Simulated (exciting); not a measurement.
# Electron–core-hole interaction in the F K spectrum of BaF2 (Frankdicksonite)

Wanted: the near-edge spectrum and the bound core excitons at the F K edge of BaF2 (Frankdicksonite).

Program: exciting sodium. Level of theory: X-ray absorption, core-level Bethe-Salpeter equation, exchange and statically screened direct term, Tamm-Dancoff, all-electron LAPW+lo LDA. Results are calculated unless marked as measured.

### 1. Set-up

Symmetry: Fm-3m, No. 225, cubic system. The conventional cell has a = 6.200 Å, b = 6.200 Å, c = 6.200 Å, α = 90.00°, β = 90.00°, γ = 90.00°. Nearest to Ba lie 8 F at 2.68 Å. Nearest to F lie 4 Ba at 2.68 Å. Farther neighbours and most contacts between anions are not listed.

As a file:

```
Ba F
1.0
     0.00000    3.10005    3.10005
     3.10005    0.00000    3.10005
     3.10005    3.10005    0.00000
Ba F
1 2
Cartesian
  0.0000 0.0000 0.0000
  4.6501 4.6501 4.6501
  1.5500 1.5500 1.5500
```

Differences between curves are given as r.m.s. difference over r.m.s. height.

### 2. The self-consistent potential

The species files are the program's own, with muffin-tin radii set in the input.

Input file input.xml:

```
<input>
  <title>BaF2</title>
  <structure speciespath="." autormt="false" epslat="1.0e-5">
    <crystal>
      <basevect>0.0000000000 5.8582454716 5.8582454716</basevect>
      <basevect>5.8582454716 0.0000000000 5.8582454716</basevect>
      <basevect>5.8582454716 5.8582454716 0.0000000000</basevect>
    </crystal>
    <species speciesfile="Ba.xml" rmt="2.464">
      <atom coord="0.0000000000 0.0000000000 0.0000000000"/>
    </species>
    <species speciesfile="F.xml" rmt="2.300">
      <atom coord="0.7500000000 0.7500000000 0.7500000000"/>
      <atom coord="0.2500000000 0.2500000000 0.2500000000"/>
    </species>
  </structure>
  <groundstate do="fromscratch" xctype="LDA_PW" ngridk="4 4 4" rgkmax="7" gmaxvr="14" nempty="8" swidth="0.001" maxscl="100" epsengy="1e-5"/>
</input>
```

On the command line:

```
OMP_NUM_THREADS=1 mpirun -n 2 exciting
```

Log:

```text
EXCITING SODIUM started
********************************************************************************
* Ground-state run starting from atomic densities                              *
********************************************************************************
+ Starting initialization                                                      +
 Lattice vectors (cartesian) :
      0.0000000000      5.8582454716      5.8582454716
      5.8582454716      0.0000000000      5.8582454716
      5.8582454716      5.8582454716      0.0000000000
 Reciprocal lattice vectors (cartesian) :
     -0.5362685242      0.5362685242      0.5362685242
      0.5362685242     -0.5362685242      0.5362685242
      0.5362685242      0.5362685242     -0.5362685242
 Unit cell volume                           :     402.0987214040
 Brillouin zone volume                      :       0.6168888391
 Species :    1 (Ba)
     parameters loaded from                 :    Ba.xml
     name                                   :    barium
     nuclear charge                         :     -56.00000000
     electronic charge                      :      56.00000000
     atomic mass                            :  250331.80700000
     muffin-tin radius                      :       2.46400000
     # of radial points in muffin-tin       :     600
     atomic positions (lattice) :
       1 :   0.00000000  0.00000000  0.00000000
 Species :    2 (F)
     parameters loaded from                 :    F.xml
     name                                   :    fluorine
     nuclear charge                         :      -9.00000000
     electronic charge                      :       9.00000000
     atomic mass                            :   34631.97043000
     muffin-tin radius                      :       2.30000000
     # of radial points in muffin-tin       :     250
     atomic positions (lattice) :
       1 :   0.75000000  0.75000000  0.75000000
       2 :   0.25000000  0.25000000  0.25000000
 Total number of atoms per unit cell        :       3
 Spin treatment                             :    spin-unpolarised
 Number of Bravais lattice symmetries       :      48
 Number of crystal symmetries               :      48
 k-point grid                               :       4    4    4
 Total number of k-points                   :       8
 k-point set is reduced with crystal symmetries
 R^MT_min * |G+k|_max (rgkmax)              :       7.00000000
 Species with R^MT_min                      :       2 (F)
 Maximum |G+k| for APW functions            :       3.04347826
 Maximum |G| for potential and density      :      14.00000000
 G-vector grid sizes                        :      40    40    40
 Total number of G-vectors                  :   18643
 Maximum angular momentum used for
     APW functions                          :       8
     computing H and O matrix elements      :       8
     potential and density                  :       8
     inner part of muffin-tin               :       2
 Total nuclear charge                       :     -74.00000000
 Total electronic charge                    :      74.00000000
 Total core charge                          :      40.00000000
 Total valence charge                       :      34.00000000
 Number of empty states                     :       8
 Total number of valence states             :      26
 Maximum Hamiltonian size                   :     225
 Maximum number of plane-waves              :     200
 Total number of local-orbitals             :      25
 Exchange-correlation type                  :       3
     Perdew-Wang, Phys. Rev. B 45, 13244 (1992)
 Smearing scheme                            :    Gaussian
 Smearing width                             :       0.00100000
 Using multisecant Broyden potential mixing
+ Ending initialization                                                        +
********************************************************************************
* Groundstate module started                                                   *
********************************************************************************
 Output level for this task is set to normal
+ Self-consistent loop started                                                 +
 Density and potential initialised from atomic data
+ SCF iteration number :    1                                                  +
 Total energy                               :     -8334.32016727
 _______________________________________________________________
 Fermi energy                               :         0.05523522
 Kinetic energy                             :      8877.68744997
 Coulomb energy                             :    -16999.74863429
 Exchange energy                            :      -205.51736783
 Correlation energy                         :        -6.74161513
 DOS at Fermi energy (states/Ha/cell)       :         0.00000000
 Electron charges :
     core                                   :        40.00000000
     core leakage                           :         0.00005834
     valence                                :        34.00000000
     interstitial                           :         2.01853565
     charge in muffin-tin spheres :
                  atom     1    Ba          :        52.82114827
                  atom     2     F          :         9.58015804
                  atom     3     F          :         9.58015804
     total charge in muffin-tins            :        71.98146435
     total charge                           :        74.00000000
 Estimated fundamental gap                  :         0.31557161
        valence-band maximum at    6      0.7500  0.2500  0.0000
     conduction-band minimum at    1      0.0000  0.0000  0.0000
[... further iterations ...]
| Convergence targets achieved. Performing final SCF iteration                 +
 Total energy                               :     -8332.12037081
 _______________________________________________________________
 Fermi energy                               :         0.10903411
 Kinetic energy                             :      8877.45253988
 Coulomb energy                             :    -16997.77116924
 Exchange energy                            :      -205.07825935
 Correlation energy                         :        -6.72348210
 DOS at Fermi energy (states/Ha/cell)       :         0.00000000
 Electron charges :
     core                                   :        40.00000000
     core leakage                           :         0.00005785
     valence                                :        34.00000000
     interstitial                           :         2.29258562
     charge in muffin-tin spheres :
                  atom     1    Ba          :        52.92853129
                  atom     2     F          :         9.38944154
                  atom     3     F          :         9.38944154
     total charge in muffin-tins            :        71.70741438
     total charge                           :        74.00000000
 Estimated fundamental gap                  :         0.23733967
        valence-band maximum at    6      0.7500  0.2500  0.0000
     conduction-band minimum at    1      0.0000  0.0000  0.0000
+ Self-consistent loop stopped                                                 +
 STATE.OUT is written
********************************************************************************
* Groundstate module stopped                                                   *
********************************************************************************
 Total time spent (seconds)                 :        29.26
- CAUTION! Warnings have been written in file WARNING.OUT !                    -
| EXCITING SODIUM stopped                                                      =
```

Elapsed: 30 s, on 2 MPI ranks of Arm Neoverse N1, shared host.

The warnings file holds hints only, no warning.

The mesh shows a gap of 6.46 eV. Core levels (Dirac, from the valence top):

```csv
atom,level,energy (eV)
Ba,2p3/2,-5146.4
Ba,3s1/2,-1229.0
Ba,3p1/2,-1086.6
Ba,3p3/2,-1013.0
Ba,3d3/2,-762.3
Ba,3d5/2,-746.6
Ba,4s1/2,-231.8
Ba,4p1/2,-180.0
Ba,4p3/2,-164.5
F,1s1/2,-646.3
```

### 3. A richer basis for the empty states

Each species file gets more local orbitals, built from u and its energy derivative at 0.15 Ha and u at 0.9 Ha.

input.xml is that of step 2.

Input file SPECIES.xml, added lines:

```
<lo l="L">  <!-- L = 0, 1, 2, and 3 from Cs on -->
  <wf matchingOrder="0" trialEnergy="0.1500" searchE="false"/>
  <wf matchingOrder="1" trialEnergy="0.1500" searchE="false"/>
  <wf matchingOrder="0" trialEnergy="0.9000" searchE="false"/>
</lo>
```

On the command line:

```
OMP_NUM_THREADS=1 mpirun -n 2 exciting
```

Log:

```text
EXCITING SODIUM started
********************************************************************************
* Ground-state run starting from atomic densities                              *
********************************************************************************
+ Starting initialization                                                      +
[... lattice and species ...]
 Spin treatment                             :    spin-unpolarised
 Number of Bravais lattice symmetries       :      48
[...]
+ Self-consistent loop stopped                                                 +
 STATE.OUT is written
********************************************************************************
* Groundstate module stopped                                                   *
********************************************************************************
 Total time spent (seconds)                 :       109.49
- CAUTION! Warnings have been written in file WARNING.OUT !                    -
| EXCITING SODIUM stopped                                                      =
[key lines of the parts left out:]
Total energy                               :     -8332.12205579
Fermi energy                               :         0.10941118
```

The job ended after 1.9 min (2 MPI ranks).

Against the first ground state the total energy moves by -15 meV an atom and the gap by -0.01 eV.

(Part 1 of 3 ends here.)

[Banner, clock and machine lines of the logs are left out without a mark of their own.]

[Logs are printed without paths, hosts, clocks, repeated set-up lines and the standing remarks that a program may print on its own settings, such as how far it seeks lower states.]

[Hosts, paths, dates, database ids (printed as entryN), source tags and the programs' standing remarks are cut or masked in the printed files.]
